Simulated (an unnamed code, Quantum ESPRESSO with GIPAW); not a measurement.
# Shieldings and field gradients in KBF4 (Avogadrite), part 2 of 2

The task is to compute the NMR parameters of KBF4 (Avogadrite) site by site.

Quantum ESPRESSO with GIPAW; PBEsol.

So far. Step 3 (GIPAW: job nmr): In this run the largest span is that of F(2) (site symmetry m), with principal values 279.3, 282.6 and 352.7 ppm. On F(1) the most shielded direction lies 4° off its short bond to B: a field along the bond can't mix the bonding orbital with those across it, so the paramagnetic term is smallest there.

### 4. Electric field gradients

Level of this step: DFT, PBEsol, plane-wave PAW, default files, scalar-relativistic, field gradients (unnamed code).

11B and 39K have a quadrupole moment, which couples to the field gradient and broadens the lines. The gradient is a property of the ground-state density and needs no response; it is taken from a second code that counts the whole PAW charge. C_Q = eQV_zz/h, with Q = 0.04059 barn for 11B, 0.0603 barn for 39K.

This step: DFT, PBEsol, plane-wave PAW, default files (PAW set soft_2), scalar-relativistic, field gradients (unnamed code), on the same atoms.

Contents of input.yaml:

```yaml
crystal:
  lattice:
    - [8.6588, 0.0, 0.0]
    - [0.0, 5.48, 0.0]
    - [0.0, 0.0, 7.0299]
  atoms:
    - { symbol: K, position: [0.815399882, 0.75, 0.8392135716] }
    - { symbol: K, position: [0.684600118, 0.25, 0.3392135716] }
    - { symbol: K, position: [0.315399882, 0.75, 0.6607864284] }
    - { symbol: K, position: [0.184600118, 0.25, 0.1607864284] }
    - { symbol: F, position: [0.0775245736, 0.4601880819, 0.8062405021] }
    - { symbol: F, position: [0.4224754264, 0.5398119181, 0.3062405021] }
    - { symbol: F, position: [0.5775245736, 0.0398119181, 0.6937594979] }
    - { symbol: F, position: [0.9224754264, 0.9601880819, 0.1937594979] }
    - { symbol: F, position: [0.9224754264, 0.5398119181, 0.1937594979] }
    - { symbol: F, position: [0.5775245736, 0.4601880819, 0.6937594979] }
    - { symbol: F, position: [0.4224754264, 0.9601880819, 0.3062405021] }
    - { symbol: F, position: [0.0775245736, 0.0398119181, 0.8062405021] }
    - { symbol: F, position: [0.0834374259, 0.75, 0.3968618299] }
    - { symbol: F, position: [0.4165625741, 0.25, 0.8968618299] }
    - { symbol: F, position: [0.5834374259, 0.75, 0.1031381701] }
    - { symbol: F, position: [0.9165625741, 0.25, 0.6031381701] }
    - { symbol: F, position: [0.819072785, 0.75, 0.4473912014] }
    - { symbol: F, position: [0.680927215, 0.25, 0.9473912014] }
    - { symbol: F, position: [0.319072785, 0.75, 0.0526087986] }
    - { symbol: F, position: [0.180927215, 0.25, 0.5526087986] }
    - { symbol: B, position: [0.9376206312, 0.75, 0.3103800657] }
    - { symbol: B, position: [0.5623793688, 0.25, 0.8103800657] }
    - { symbol: B, position: [0.4376206312, 0.75, 0.1896199343] }
    - { symbol: B, position: [0.0623793688, 0.25, 0.6896199343] }
kpoints:
  mp_grid: { grid: [2, 3, 3] }
scf:
  occupations: { method: fixed }
hamiltonian:
  xc: pbesol
  pseudopotentials: { kind: paw, frozen_core: stored }
output:
  forces: false
  stress: false
  efg: { quadrupole_moments_barn: { K: 0.0603, B: 0.04059 } }
```

Command:

```sh
dft run input.yaml --threads 4 --pin off --max-ram 16384MiB --backend cpu --events-out ev --progress --plain --runs-dir out
```

What it wrote:

```text
[... set-up, SCF cycles and energies left out ...]
--- PAW observables at the nuclei: V_zz in 10²¹ V/m², potentials from the cell's mean, atoms counted from 1 ---
  atom   1  K  V_zz =    +0.665369   η = 0.5703   by run symmetry: allowed   C_q = +0.9701 MHz
  atom   2  K  V_zz =    +0.665369   η = 0.5703   by run symmetry: allowed   C_q = +0.9701 MHz
  atom   3  K  V_zz =    +0.665369   η = 0.5703   by run symmetry: allowed   C_q = +0.9701 MHz
  atom   4  K  V_zz =    +0.665369   η = 0.5703   by run symmetry: allowed   C_q = +0.9701 MHz
  atom   5  F  V_zz =   +14.094316   η = 0.0107   by run symmetry: allowed
  atom   6  F  V_zz =   +14.094316   η = 0.0107   by run symmetry: allowed
  atom   7  F  V_zz =   +14.094316   η = 0.0107   by run symmetry: allowed
  atom   8  F  V_zz =   +14.094316   η = 0.0107   by run symmetry: allowed
  atom   9  F  V_zz =   +14.094316   η = 0.0107   by run symmetry: allowed
  atom  10  F  V_zz =   +14.094316   η = 0.0107   by run symmetry: allowed
  atom  11  F  V_zz =   +14.094316   η = 0.0107   by run symmetry: allowed
  atom  12  F  V_zz =   +14.094316   η = 0.0107   by run symmetry: allowed
  atom  13  F  V_zz =   +14.952784   η = 0.0008   by run symmetry: allowed
  atom  14  F  V_zz =   +14.952784   η = 0.0008   by run symmetry: allowed
  atom  15  F  V_zz =   +14.952784   η = 0.0008   by run symmetry: allowed
  atom  16  F  V_zz =   +14.952784   η = 0.0008   by run symmetry: allowed
  atom  17  F  V_zz =   +14.544749   η = 0.0120   by run symmetry: allowed
  atom  18  F  V_zz =   +14.544749   η = 0.0120   by run symmetry: allowed
  atom  19  F  V_zz =   +14.544749   η = 0.0120   by run symmetry: allowed
  atom  20  F  V_zz =   +14.544749   η = 0.0120   by run symmetry: allowed
  atom  21  B  V_zz =    -0.115980   η = 0.8381   by run symmetry: allowed   C_q = -0.1138 MHz
  atom  22  B  V_zz =    -0.115980   η = 0.8381   by run symmetry: allowed   C_q = -0.1138 MHz
  atom  23  B  V_zz =    -0.115980   η = 0.8381   by run symmetry: allowed   C_q = -0.1138 MHz
  atom  24  B  V_zz =    -0.115980   η = 0.8381   by run symmetry: allowed   C_q = -0.1138 MHz
[the lines on potentials at the nuclei are left out]
```

Run time: 4 s. Hardware: 4 threads of Arm Neoverse V1, shared host; peak memory 1 GiB; 15 s of CPU time.

Among nuclei of half-integer spin the second-order effect is largest for 39K on K (spin 3/2, C_Q 0.97 MHz): at 9.4 T it moves the centre of gravity of the MAS line by -75 ppm from δ_iso, and by a quarter of that at twice the field, by δ_Q = −(3/40)(C_Q/ν0)²(1 + η²/3)[I(I+1) − 3/4]/[I²(2I−1)²] × 10⁶ ppm with ν0 = 18.7 MHz.

### 5. NMR parameters by site

Covalently bonded atoms count as neighbours within 1.18 times the sum of their radii. Otherwise a cation's neighbours lie within 1.2 times its shortest bond (1.3 for large cations, each anion's radius taken off where they differ), and an anion's are the cations that count it.

| site | atom no. | atoms in cell | surroundings | bonds (Å) | σ_iso (ppm) | C_Q (MHz) | η_Q |
| --- | --- | --- | --- | --- | --- | --- | --- |
| K | 1 | 4 | KF12 | 2.73 to 3.32 | 1228.6 | 0.97 | 0.57 |
| F(1) | 5 | 8 | bound to BK3 | 1.42 to 2.90 | 298.7 | - | - |
| F(2) | 13 | 4 | bound to BK3 | 1.40 to 3.32 | 304.9 | - | - |
| F(3) | 17 | 4 | bound to BK3 | 1.41 to 3.07 | 303.9 | - | - |
| B | 21 | 4 | BF4 | 1.40 to 1.42 | 85.1 | -0.11 | 0.84 |

The 3 F sites spread over 6.1 ppm in shielding, from F(1) (least shielded) to F(2).

Simulated spectrum: 19F MAS at 62.5 kHz, 11.7 T (468.9 MHz), lines broadened by 2 ppm; the axis counts ppm from the isotropic position of F(2), as −Δσ; rigid lattice, with dipolar and J couplings left out. Lines over 1.5 % of the strongest (ppm: area): 6.1: 1.00, 0.5: 0.99.

At this broadening the 3 sites give 2 resolved isotropic lines.

Simulated spectrum: 39K static powder, 23.5 T (46.7 MHz), central transition to second order, lines broadened by 3 ppm; the axis counts ppm from the isotropic position of K, as −Δσ; rigid lattice, with dipolar and J couplings and satellite transitions left out.

offset (ppm), intensity and a bar:
```
     44.2       0.00 
     40.6       0.00 
     37.0       0.00 
     33.4       0.01 
     30.1       0.05 ##
     26.5       0.26 ########
     22.9       0.30 #########
     19.6       0.32 ##########
     16.0       0.36 ###########
     12.4       0.41 ############
      9.1       0.60 ##################
      5.7       1.00 ##############################
      5.5       1.00 ##############################
      1.9       0.78 #######################
     -1.7       0.72 ######################
     -5.1       0.72 ######################
     -8.7       0.80 ########################
    -11.2       0.91 ###########################
    -12.3       0.88 ##########################
    -15.6       0.69 #####################
    -19.2       0.59 ##################
    -22.8       0.53 ################
    -26.1       0.49 ###############
    -29.7       0.45 ##############
    -33.3       0.43 #############
    -36.9       0.40 ############
    -40.2       0.38 ###########
    -43.8       0.36 ###########
    -47.4       0.34 ##########
    -50.7       0.33 ##########
    -54.3       0.29 #########
    -57.9       0.05 #
    -61.3       0.01 
    -64.9       0.00 
    -68.5       0.00 
    -71.8       0.00
```

Most prominent maxima (ppm: height): 5.7: 1.00, -11.2: 0.91.

### 6. Other settings and structures

Each row names what was changed: another mesh tests the sampling of the zone.

Changes of σ_iso (ppm) against the run above (PBEsol, cutoffs 55 and 330 Ry, mesh 2×3×2).

| run | f-sum miss | K | F(1) | F(2) | F(3) | B |
| --- | --- | --- | --- | --- | --- | --- |
| mesh 3×4×3 | 0.046 | +0.1 | +0.1 | +0.1 | +0.1 | -0.0 |

### 7. What goes wrong with a poor setting

For contrast, the same job on a spoilt input.

Contents of nmr.in:

```
&inputgipaw
  job = 'nmr'
  prefix = 'x'
  tmp_dir = './tmp/'
  restart_mode = 'from_scratch'
  verbosity = 'low'
  q_gipaw = 1.0d-05
  spline_ps = .true.
  conv_threshold = 1.0d-11
  use_nmr_macroscopic_shape = .false.
  pawproj(1) = .true.
  pawproj(2) = .true.
  pawproj(3) = .true.
/
```

Command:

```sh
mpirun -np 4 gipaw.x -in nmr.in > nmr.out
```

What it wrote:

```text
[banner, memory and clock lines left out]
[a note of our patched build left out]

     Parallelizing q-star over 1 images

     IMPORTANT: XC functional enforced from input :
     Exchange-correlation= PBESOL
                           (   1   4  10   8   0   0   0)
     Any further DFT definition will be discarded
     Please, verify this is what you really want

     Check: negative core charge=   -0.000003
[...]
projs nearly linearly dependent: l=0  n1,n2= 1, 2  s=  0.99583929
[...]
alpha_pv=     49.9524 eV

     spline_ps is .false., expect some extrapolation errors

     q-space interpolation up to    66.00 Rydberg

     GIPAW job: nmr
     NMR macroscopic correction: no
[...]
Computing the magnetic susceptibility     isolve=0    ethr=  0.1000E-10
     Starting from scratch
     k-point #    1 of     8      pool #  1
[...]
End of magnetic susceptibility calculation

     f-sum rule (1st term):
          -141.0645          0.0000          0.0000
[...]
Atom 15  F   pos: (  0.583437  0.474662  0.083736)  Total sigma:         314.77
[...]
Atom 16  F   pos: (  0.916563  0.158221  0.489675)  Total sigma:         314.77
[...]
Atom 17  F   pos: (  0.819073  0.474662  0.363228)  Total sigma:         310.06
[...]
F      17    anisotropy:     81.57    eta:    0.1182
[...]
Atom 18  F   pos: (  0.680927  0.158221  0.769167)  Total sigma:         310.06
[...]
Atom 19  F   pos: (  0.319073  0.474662  0.042712)  Total sigma:         310.06
[...]
Atom 20  F   pos: (  0.180927  0.158221  0.448652)  Total sigma:         310.06
[...]
Atom 21  B   pos: (  0.937621  0.474662  0.251991)  Total sigma:          83.51
[...]
B      21    anisotropy:      3.18    eta:    0.0099
[...]
Atom 22  B   pos: (  0.562379  0.158221  0.657931)  Total sigma:          83.51
[...]
Atom 23  B   pos: (  0.437621  0.474662  0.153948)  Total sigma:          83.51
[...]
Atom 24  B   pos: (  0.062379  0.158221  0.559888)  Total sigma:          83.51
[...]
```

The run ends without an error, but the fault (a field wave vector far too short) moves σ_iso of K by -33.3 ppm (both without the shape term); the f-sum rule is missed by 0.048 electrons. Its numbers are not to be used. The result is a difference divided by q, so numerical noise grows.

### 8. Summary of results

```json
{
 "11B shielding without shape term": "85.1 ppm",
 "11B size of C_Q": "0.11 MHz",
 "19F shielding without shape term": "298.7, 303.9, 304.9 ppm",
 "39K shielding without shape term": "1228.6 ppm",
 "39K size of C_Q": "0.97 MHz"
}
```

What this shows: 11B has one site (BF4), with isotropic shielding 85.1 ppm (shape term left out) and C_Q -0.11 MHz. A shift needs a reference, δ = σ_ref − σ, fixed on measured compounds; for 11B of this kind at this level too few were at hand, or they scattered too widely about a line, so none is given. Going to mesh 3×4×3 changes no isotropic shielding by more than 0.14 ppm, so the main run is converged in that respect. A higher cutoff was not carried through on these files. Groups such as BF4 often reorient fast at room temperature, which averages anisotropies and couplings that this rigid-lattice calculation keeps whole. This build of gipaw.x prints that it is not audited and that its numbers are no references by themselves. It also reports spline_ps as false although the input sets it; why was not traced. The field gradients use PAW files made for PBE.

[Banner, clock, file and message-heading lines were taken out of the pw.x and gipaw.x logs.]

[Logs are printed without paths, hosts, clocks, repeated set-up lines and the standing remarks that a program may print on its own settings, such as how far it seeks lower states.]

[Hosts, paths, dates, database ids (printed as entryN), source tags and the programs' standing remarks are cut or masked in the printed files.]

[Where no reference line passes its bar on scatter, no shift is given, so a measured shift of this compound may stand uncompared.]

[This study's Quantum ESPRESSO runs used a patched development version (8.0dev).]
